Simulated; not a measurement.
# Monolayer CaHBr: surface electronic structure, part 2 of 4

How far below the vacuum do the levels of monolayer CaHBr lie, and where along the normal do they sit?

DFT, PBEsol, plane-wave PAW, default files, scalar-relativistic (the session's first sound run).

So far, ionisation potential, upper face (eV): step 2 (relaxing the atoms) 6.78.

**3. Layer-resolved bands, DOS and potential**

The main run: bands along the zone's path, the projected DOS and the planar potential.

The input, input.yaml:

```yaml
crystal:
  lattice:
    - [3.7265688468, 0.0, 0.0]
    - [0.0, 3.7265688468, 0.0]
    - [0.0, 0.0, 20.22126]
  atoms:
    - { symbol: Br, position: [0.5, 0.0, 0.6298974554] }
    - { symbol: Ca, position: [0.0, 0.5, 0.5631883236] }
    - { symbol: H, position: [0.5, 0.5, 0.5] }
    - { symbol: H, position: [0.0, 0.0, 0.5] }
    - { symbol: Ca, position: [0.5, 0.0, 0.4368116764] }
    - { symbol: Br, position: [0.0, 0.5, 0.3701025446] }
kpoints:
  mp_grid: { grid: [8, 8, 1] }
scf:
  occupations: { method: fermi_dirac, width: 0.02 }
  n_extra_bands: 8
hamiltonian:
  xc: pbesol
  pseudopotentials: { kind: paw }
output:
  forces: true
  write_potential: true
  volumetric_format: []
  efg: { contact_densities: true }
  dos:
    projected: true
    de: 0.05
    e_range: [-30, 12]
    method: { smearing: { sigma: 0.12, scheme: gaussian } }
  eigenstates:
    kpoints:
      - [0.5, 0.5, 0.0]
      - [0.475, 0.475, 0.0]
      - [0.45, 0.45, 0.0]
      - [0.425, 0.425, 0.0]
      - [0.4, 0.4, 0.0]
      - [0.375, 0.375, 0.0]
      # [... 40 more points ...]
      - [0.5, 0.42857143, 0.0]
      - [0.5, 0.46428571, 0.0]
    e_range: [-8.0, 6.0]
    unfold:
      supercell_matrix: [[1, 0, 0], [0, 1, 0], [0, 0, 1]]
      layers:
        axis: 3
        edges: [0.173085, 0.449141, 0.472614, 0.527386, 0.550859, 0.826915]
```

Started as:

```bash
$ dft run input.yaml --threads 2 --pin off --max-ram 4096MiB --backend cpu --events-out ev --progress --plain --runs-dir out
```

Numbers of over 12 decimals in the logs are rounded to 6 here.

Output:

```text
[...]
Crystal: 6 atoms, lattice volume = 280.819 Å³
Basis set: ecut = 420 eV, 5499 PW (Γ), exchange–correlation on 50×50×288 points (8 copies of the dense FFT grid, shifted against one another)
Bands: 26, of which v1, the nominal top of the filled ones, is band 18 counted from 1 (17 counted from 0)
Symmetry: 16 space group operations
[...]
k-points: 15 of 64
[...]
SCF iter   1: F=—  HF=-9099.882599 eV  |F-HF|=—  |Δ(HF+E_count)|=         —  Δρ=3.33e-3  dr2=2.63e-2  ethr=1.77e-3  ⟨swp⟩=16.6  Hψ=3415  notcnv=0  defer=2
[...]
SCF iter   7: F=-9099.874868 eV  HF=-9099.874868 eV  |F-HF|=8.44e-9  |Δ(HF+E_count)|=   6.77e-8  Δρ=1.56e-6  dr2=1.86e-8  ethr=2.78e-10  ⟨swp⟩=18.6  Hψ=3287  notcnv=0
SCF 1 converged in 7 iterations: F = -9099.874868 eV  dr2 = 1.86e-8
[...]
NSCF: frozen V_eff on 48 k-points
SCF converged after 7 iterations
Free energy (F): -9099.874868 eV
[...]
Internal energy: -9099.874868 eV  (E = F + TS)
E sigma→0 (E₀):  -9099.874868 eV
Fermi energy:    -0.228457 eV
[...]
--- Forces (eV/Å), atoms counted from 1 ---
  atom   1  Br     0.00000000     0.00000000     0.05103358
  atom   2  Ca    -0.00000000     0.00000000     0.05330297
  atom   3  H      0.00000000     0.00000000    -0.00000000
  atom   4  H     -0.00000000     0.00000000     0.00000000
  atom   5  Ca     0.00000000     0.00000000    -0.05330297
  atom   6  Br    -0.00000000     0.00000000    -0.05103358
  max |Σ_I F_I| component: 6.31e-30 eV/Å
--- PAW observables at the nuclei: V_zz in 10²¹ V/m², potentials from the cell's mean, atoms counted from 1 ---
  atom   1  Br V_zz =    -3.588388   η = 0.0000   by run symmetry: allowed
            electrostatic potential = -4899.803844 V   contact ρ = 292709.632795 e/Å³
  atom   2  Ca V_zz =    +1.291060   η = 0.0000   by run symmetry: allowed
            electrostatic potential = -2206.017040 V   contact ρ = 41138.190874 e/Å³
  atom   3  H  V_zz =    +0.002861   η = 0.0000   by run symmetry: allowed
            electrostatic potential = -35.505268 V   contact ρ = 2.800536 e/Å³
  atom   4  H  V_zz =    +0.002861   η = 0.0000   by run symmetry: allowed
            electrostatic potential = -35.505268 V   contact ρ = 2.800536 e/Å³
  atom   5  Ca V_zz =    +1.291060   η = 0.0000   by run symmetry: allowed
            electrostatic potential = -2206.017040 V   contact ρ = 41138.190874 e/Å³
  atom   6  Br V_zz =    -3.588388   η = 0.0000   by run symmetry: allowed
            electrostatic potential = -4899.803844 V   contact ρ = 292709.632795 e/Å³
--- Band table (eV; the first three rows and the last of 15) ---
  k-point 0: bands = [... 14 lower, -3.0324, -3.0324, -2.8104, -2.2873, 1.7884, 2.5171, 3.1654, 3.3595, ... 4 higher]
  k-point 1: bands = [... 14 lower, -3.0435, -3.0250, -2.6882, -2.2806, 2.0514, 2.6474, 2.8285, 3.2527, ... 4 higher]
  k-point 2: bands = [... 14 lower, -3.0335, -3.0113, -2.6426, -2.4543, 2.3890, 2.4295, 3.0792, 3.1891, ... 4 higher]
  k-point 14: bands = [... 14 lower, -3.6829, -3.6829, -3.2104, -3.2104, 2.3082, 2.3082, 4.0105, 4.0105, ... 4 higher]
```

It took 11 s on 2 threads of Arm Neoverse V2, shared host; peak memory 0.54 GiB.

Numbers from this step:

```yaml
free_energy: -9099.8749 eV
fermi_energy: -0.2285 eV
gap_on_the_k_mesh: 4.069 eV
zero_of_energy: valence-band maximum
share_of_occupied_states_in_no_projected_shell: 0.0173 of the occupied states in the window
ionisation_potential_upper_face: 6.769 eV
ionisation_potential_lower_face: 6.769 eV
```

A(k,E), total over k along the path and E. Zero: valence-band maximum.

Values in eV⁻¹, 12 rows by 16 columns, each cell a mean:
```
1.8 1.9 2.6 2.7 2.7 3.1 3.1 3.2 3.4 3.2 3.1 3.3 2.6 1.9 1.9 1.9
0.8 1.6 2.3 3.0 3.5 3.1 3.1 2.9 2.9 2.5 2.1 1.8 2.6 2.3 1.6 0.9
1.1 0.4 0.2 0.2 0.3 0.9 1.1 1.0 0.8 0.7 0.7 0.6 0.3 0.2 0.3 1.1
0.0 0.0 0.0 0.0 0.0 0.1 0.1 0.1 0.1 0.1 0.0 0.0 0.0 0.0 0.0 0.0
0.0 0.0 0.0 0.0 0.0 0.0 0.0 0.0 0.0 0.0 0.0 0.0 0.0 0.0 0.0 0.0
0.0 0.0 0.0 0.1 0.1 0.1 0.1 0.1 0.1 0.1 0.1 0.1 0.1 0.0 0.0 0.0
0.1 0.2 0.7 1.6 1.8 1.8 1.8 1.9 1.9 1.9 1.5 1.3 0.9 0.4 0.2 0.1
3.2 2.7 2.1 1.3 3.0 3.7 3.7 3.7 2.7 2.3 2.7 2.6 3.0 2.6 2.8 3.3
3.4 4.2 4.1 3.8 1.7 1.0 0.9 1.0 2.0 2.2 1.6 1.7 1.8 2.8 3.5 3.3
0.7 0.5 0.6 1.0 0.9 0.6 0.3 0.4 0.8 1.2 1.7 1.8 1.8 1.7 1.1 0.7
0.1 0.1 0.0 0.1 0.1 0.4 0.7 0.6 0.2 0.1 0.1 0.1 0.1 0.1 0.1 0.1
0.0 0.0 0.0 0.0 0.0 0.0 0.0 0.0 0.0 0.0 0.0 0.0 0.0 0.0 0.0 0.0
```
Columns: k along the path (Å⁻¹) from 0 to 2.88; rows upwards: E (eV) from -5.65 to 6.65.

A(k,E), top over k along the path and E. Zero: valence-band maximum.

Ten even steps from '0' (0.01 eV⁻¹) to '9' (3.10 eV⁻¹), each cell a mean:
```
332244332233333565433333210233
012212224444444212333332233210
000012343333322332110001110000
222221112221212233333333222222
000000000012221000000000000000
000000000000000000000000000000
000000000000000000000000000000
000000000000000000000000000000
000000000000000000000000000000
000000000000000000000000000000
000000000000000000000000000000
000000000000000000000000000000
000011222222332233333322100000
111110001589897444444454111111
443223599510002432222224653344
112579721222222243222111135421
887531000000000001210000134688
000000010000000001133433310000
000000000000000000000000000000
000000000000000000000000000000
000000000000000000000000000000
000000000000000000000000000000
```
Columns: k along the path (Å⁻¹) from 0 to 2.88; rows upwards: E (eV) from -5.65 to 6.65.

A(k,E), middle over k along the path and E. Zero: valence-band maximum.

Values in eV⁻¹, 12 rows by 16 columns, each cell a mean:
```
0.10 0.12 0.18 0.24 0.23 0.27 0.41 0.34 0.26 0.26 0.28 0.35 0.25 0.18 0.13 0.10
0.24 0.46 0.49 0.47 0.49 0.50 0.45 0.47 0.46 0.36 0.31 0.26 0.42 0.49 0.46 0.24
0.32 0.10 0.04 0.05 0.04 0.05 0.05 0.05 0.07 0.10 0.10 0.08 0.04 0.03 0.09 0.32
0.01 0.01 0.01 0.01 0.01 0.01 0.01 0.01 0.01 0.01 0.01 0.01 0.01 0.01 0.01 0.01
0.01 0.01 0.01 0.01 0.01 0.01 0.01 0.01 0.01 0.01 0.01 0.01 0.01 0.01 0.01 0.01
0.01 0.01 0.01 0.02 0.02 0.02 0.02 0.02 0.02 0.02 0.01 0.01 0.01 0.01 0.01 0.01
0.06 0.08 0.27 0.67 0.69 0.65 0.61 0.64 0.68 0.67 0.49 0.41 0.29 0.13 0.08 0.06
1.13 0.94 0.61 0.15 0.09 0.10 0.11 0.10 0.07 0.11 0.26 0.30 0.45 0.72 1.00 1.14
0.07 0.25 0.26 0.08 0.04 0.03 0.02 0.03 0.05 0.12 0.24 0.32 0.33 0.30 0.18 0.06
0.01 0.02 0.12 0.33 0.35 0.22 0.10 0.15 0.30 0.30 0.22 0.19 0.16 0.10 0.03 0.01
0.00 0.00 0.01 0.01 0.03 0.16 0.28 0.23 0.07 0.02 0.01 0.01 0.01 0.01 0.00 0.00
0.00 0.00 0.00 0.00 0.00 0.01 0.01 0.01 0.01 0.00 0.00 0.00 0.00 0.00 0.00 0.00
```
Columns: k along the path (Å⁻¹) from 0 to 2.88; rows upwards: E (eV) from -5.65 to 6.65.

Peaks of A(k,E) at the labelled points: for each region the eleven nearest the zero at most, each over 6 % of that point's highest, and the highest may be left out; weight and spread sum the levels within three half widths or 0.3 eV, so near peaks share levels. Peaks of the spectral function, the first 40 of 62 rows:

```
point  weight on  E (eV)  A (1/eV)  weight near the peak  rms spread of levels (eV)
    M      total   -2.49     15.92                     4                      0.002
    M      total   -1.41     8.227                     2                          0
    M      total   -0.93     8.219                     2                          0
    M      total    4.59     7.976                     2                          0
    M      total    6.29     8.023                     2                          0
    M        top   -2.49     7.776                 1.956                      0.002
    M        top   -1.41     3.717                 0.923                          0
    M        top   -0.93     0.702                 0.146                          0
    M        top    4.59     2.228                 0.558                          0
    M        top    6.29     3.364                  0.84                          0
    M     middle   -1.39     0.358                 0.053                          0
    M     middle   -0.93     5.215                  1.31                          0
    M     middle    4.59     2.419                 0.608                          0
    M     middle    6.29     0.418                 0.103                          0
    Γ      total   -3.73     4.002                     1                          0
    Γ      total   -2.03     4.046                     1                          0
    Γ      total   -0.77     16.08                     5                      0.092
    Γ      total   -0.55     5.888                     5                      0.092
    Γ      total   -0.01     4.263                     1                          0
    Γ      total    4.07      4.08                     1                          0
    Γ      total    4.79     4.187                     1                          0
    Γ      total    5.45     5.501                     4                        0.1
    Γ      total    5.67      11.6                     4                        0.1
    Γ      total    6.45     4.912                     2                      0.082
    Γ      total    6.59     4.878                     2                      0.082
    Γ        top   -3.73     0.788                 0.195                          0
    Γ        top   -2.03     1.876                 0.465                          0
    Γ        top   -0.77      7.87                 2.333                      0.083
    Γ        top   -0.01     0.625                 0.125                          0
    Γ        top    4.07     1.662                 0.409                          0
    Γ        top    4.79     1.539                 0.368                          0
    Γ        top    5.45     2.151                 1.286                      0.104
    Γ        top    5.65     3.376                 1.286                      0.104
    Γ        top    6.45     1.566                 0.687                      0.082
    Γ        top    6.59     1.791                 0.687                      0.082
    Γ     middle   -3.73      1.63                  0.41                          0
    Γ     middle   -0.53     1.006                 0.246                      0.037
    Γ     middle   -0.01     2.121                 0.527                          0
    Γ     middle    4.79     0.361                 0.084                          0
    Γ     middle    5.69     2.718                 0.772                      0.078
```

The DOS has structure finer than the step of the table below, so its rows give means over 1 eV, whole bins alone (the curve runs from -21.4 to 6.18 eV). Peaks (eV: height): total -19.4: 39.4, -13.2: 10.7, -1.8: 9.73, 4.9: 9.30; Br 4p -1.8: 8.61, -1.1: 6.91, -0.7: 5.15; H 1s -3.2: 0.797, -1.7: 0.745, -0.5: 3.57; Ca 4p/3d* 4.9: 8.16, 5.8: 5.90; Ca 4s -13.4: 0.668, -3.2: 0.645, 4.8: 0.917, 5.8: 0.594.

* holds the states left over by the projection beside any projected weight of its own. DOS against E, zero at the valence-band maximum; means over each step; values in states/eV/cell:

```
E (eV)  total    Br 4p    H 1s  Ca 4p/3d*   Ca 4s    Br 4s  Ca 3p
   -20   4.29   0.0182  0.0453          0  0.0107   0.0137   4.20
   -19   7.71   0.0249  0.0225          0  0.0119   0.0123   7.64
   -18      0        0       0          0       0        0      0
   -17      0        0       0          0       0        0      0
   -16      0        0       0          0       0        0      0
   -15      0        0       0          0       0        0      0
   -14  0.452   3.5e-4  1.4e-5    0.00444  0.0620    0.385      0
   -13   3.55  0.00605  6.3e-4     0.0331   0.169     3.33      0
   -12      0        0       0          0       0        0      0
   -11      0        0       0          0       0        0      0
   -10      0        0       0          0       0        0      0
    -9      0        0       0          0       0        0      0
    -8      0        0       0          0       0        0      0
    -7      0        0       0          0       0        0      0
    -6      0        0       0          0       0        0      0
    -5      0        0       0          0       0        0      0
    -4  0.239   0.0650  0.0988    0.00527  0.0587   0.0111      0
    -3   2.64     1.68   0.456     0.0644   0.403   0.0329      0
    -2   5.47     4.75   0.414      0.192  0.0988   0.0175      0
    -1   5.40     3.99    1.11      0.249  0.0442  0.00862      0
     0   2.24    0.882    1.17      0.159  0.0273  0.00126      0
     1      0        0       0          0       0        0      0
     2      0        0       0          0       0        0      0
     3      0        0       0          0       0        0      0
     4  0.219  0.00210  3.7e-4      0.206  0.0101   2.6e-4      0
     5   5.08    0.100  0.0230       4.43   0.492   0.0342      0
```

Simulated valence spectra by photon energy, shown to 13 eV, since a deeper line would dwarf them at some energies; the 100 % can be that line's tail at the edge; this run's widths, added to any smearing of the DOS itself: Gaussian 0.45 eV, Lorentzian 0.2 eV plus 0.05 an eV of depth. Table of intensity by binding energy, zero at the valence-band maximum; values in % of the maximum within 13 eV:

```
binding energy (eV)  21.2 eV  60 eV  150 eV  1486.7 eV  8047.8 eV
               -1.0     2.27   2.92    2.63       2.09       1.70
               -0.5     5.14   6.66    4.83       3.92       3.17
                0.0     25.9   34.2    20.0       16.3       13.1
                0.5     77.6   92.7    65.2       58.9       47.3
                1.0     82.6   86.7    78.9       77.2       62.2
                1.5     91.3   91.2    91.2       91.2       73.8
                2.0     86.4   86.7    86.8       86.6       70.2
                2.5     52.0   53.4    53.4       52.7       43.1
                3.0     34.9   40.0    36.2       34.1       28.8
                3.5     16.4   21.6    17.5       15.3       13.7
                4.0     5.15   7.11    6.25       5.07       4.57
                4.5     2.17   3.16    3.38       2.48       2.19
                5.0     1.32   2.18    2.63       1.74       1.55
                5.5    0.919   1.78    2.34       1.41       1.29
                6.0    0.684   1.58    2.23       1.24       1.17
                6.5    0.532   1.49    2.22       1.16       1.14
                7.0    0.427   1.47    2.29       1.14       1.17
                7.5    0.351   1.50    2.41       1.16       1.24
                8.0    0.294   1.58    2.58       1.23       1.38
                8.5    0.250   1.70    2.82       1.33       1.57
                9.0    0.216   1.88    3.14       1.50       1.86
                9.5    0.188   2.13    3.55       1.74       2.28
               10.0    0.165   2.49    4.12       2.09       2.91
               10.5    0.146   3.02    4.94       2.64       3.92
               11.0    0.131   3.89    6.19       3.56       5.64
               11.5        -   5.45    8.36       5.28       8.96
               12.0        -   8.86    13.0       9.16       16.6
               12.5        -   18.7    25.8       20.6       39.5
```

Maxima picked by a test of local sharpness, so broad peaks and shoulders can be missing; peaks within 0.45 eV of a curve's cut are left out. Valence peaks, by row:

```
photon energy (eV)  binding energy (eV)  height (% of the maximum within 13 eV)  main shell  its share (%)
              21.2                1.748                                     100       Br 4p          94.64
              21.2               0.6978                                   83.84       Br 4p          77.43
                60                19.45                                   288.3       Ca 3p          99.42
                60                 13.3                                   54.55       Br 4s          92.36
                60                1.748                                     100       Br 4p          88.37
                60               0.6478                                    96.7       Br 4p          61.08
               150                19.45                                   602.5       Ca 3p          99.77
               150                 13.3                                   72.47       Br 4s          90.14
               150                1.748                                     100       Br 4p          95.65
              1487                19.45                                   156.4       Ca 3p          99.24
              1487                 13.3                                   62.45       Br 4s          96.44
              1487                1.748                                     100       Br 4p          98.65
              8048                19.45                                   52.45       Ca 3p          96.52
              8048                 13.3                                   123.9       Br 4s             99
              8048                1.748                                   80.91       Br 4p           97.8
```

The planar mean, electrostatic potential oscillates, so the rows of the table below give means over windows of 1.4 Å about each position, cut where the curve ends. Its maxima inside the range that stand out by 2 % of the span (Å: eV): 8.3: -3.95, 9.7: 1.35, 10.5: 1.35, 11.9: -3.95. Its minima: 7.6: -7.48, 8.8: -5.95, 10.1: 0.117, 11.4: -5.95, 12.6: -7.48.

From the valence-band maximum. Planar mean, electrostatic potential against z; means over each step:

```
z (Å)  planar mean, electrostatic potential (eV)
 0.70                                       6.77
 2.10                                       6.77
 3.50                                       6.77
 4.90                                       6.74
 6.30                                       4.66
 7.70                                      -5.54
 9.10                                      -3.12
10.50                                     -0.419
11.90                                      -5.43
13.30                                     -0.702
14.70                                       6.59
16.10                                       6.77
17.50                                       6.77
18.90                                       6.77
```

[end of part 2 of 4]

[Logs are printed without paths, hosts, clocks, repeated set-up lines and the standing remarks that a program may print on its own settings, such as how far it seeks lower states.]

[Hosts, paths, dates, database ids (printed as entryN), source tags and the programs' standing remarks are cut or masked in the printed files.]

[Maps of the electrostatic potential energy from the program leave out the sawtooth potential of an applied field or a dipole correction, so their vacuum need not be flat; work functions include it.]
